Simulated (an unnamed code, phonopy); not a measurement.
Computed results, one entry a study.

Grüneisen parameters and expansion of BP (F-43m). Symmetry: F-43m, No. 216, cubic system. Conventional cell: a = 4.548 Å, b = 4.548 Å, c = 4.548 Å, α = 90.00°, β = 90.00°, γ = 90.00°. Nearest to B lie 4 P at 1.97 Å. P has 4 B at 1.97 Å nearest. Farther neighbours are not listed. The calculation used DFT PBE, scalar-relativistic, plane waves, PAW in the unnamed code and phonopy 4.10.0, with cutoff 420 eV, 12×12×12 k-mesh, fixed occupations, 4×4×4 q-mesh in one of its runs. The volume expansion coefficient at 300 K is 9.74 1e-6/K, the isothermal bulk modulus at 300 K is 157.4 GPa and the C_P at 300 K is 14.97 J/mol-atom/K. The Grüneisen parameter at 300 K is 0.734. The mean mode Grüneisen parameter at 300 K is 0.719. It took 14 runs, 6.4 min in all on 2 threads of Intel Xeon 6975P-C (Granite Rapids), shared host (the runs of this entry). Near room temperature BP expands by 9.74 × 10⁻⁶/K in volume by PBE, with C_P = 15.0 J/(mol K) per mole of atoms and B_T = 157 GPa. C_P at room temperature is 60 % of the classical 3R an atom, so the stiffest modes are still partly frozen out. The program's warnings: phonon interpolation lacks quadrupole term.

[Hosts, paths, dates, database ids (printed as entryN), source tags and the programs' standing remarks are cut or masked in the printed files.]

[A step with changed settings may run another functional than the one named; its input shows which.]

[Pressures of single members of a volume series are the stress at the run's cutoff; with an incomplete basis they can lie off −dE/dV of the same runs, and they are not shown converged.]
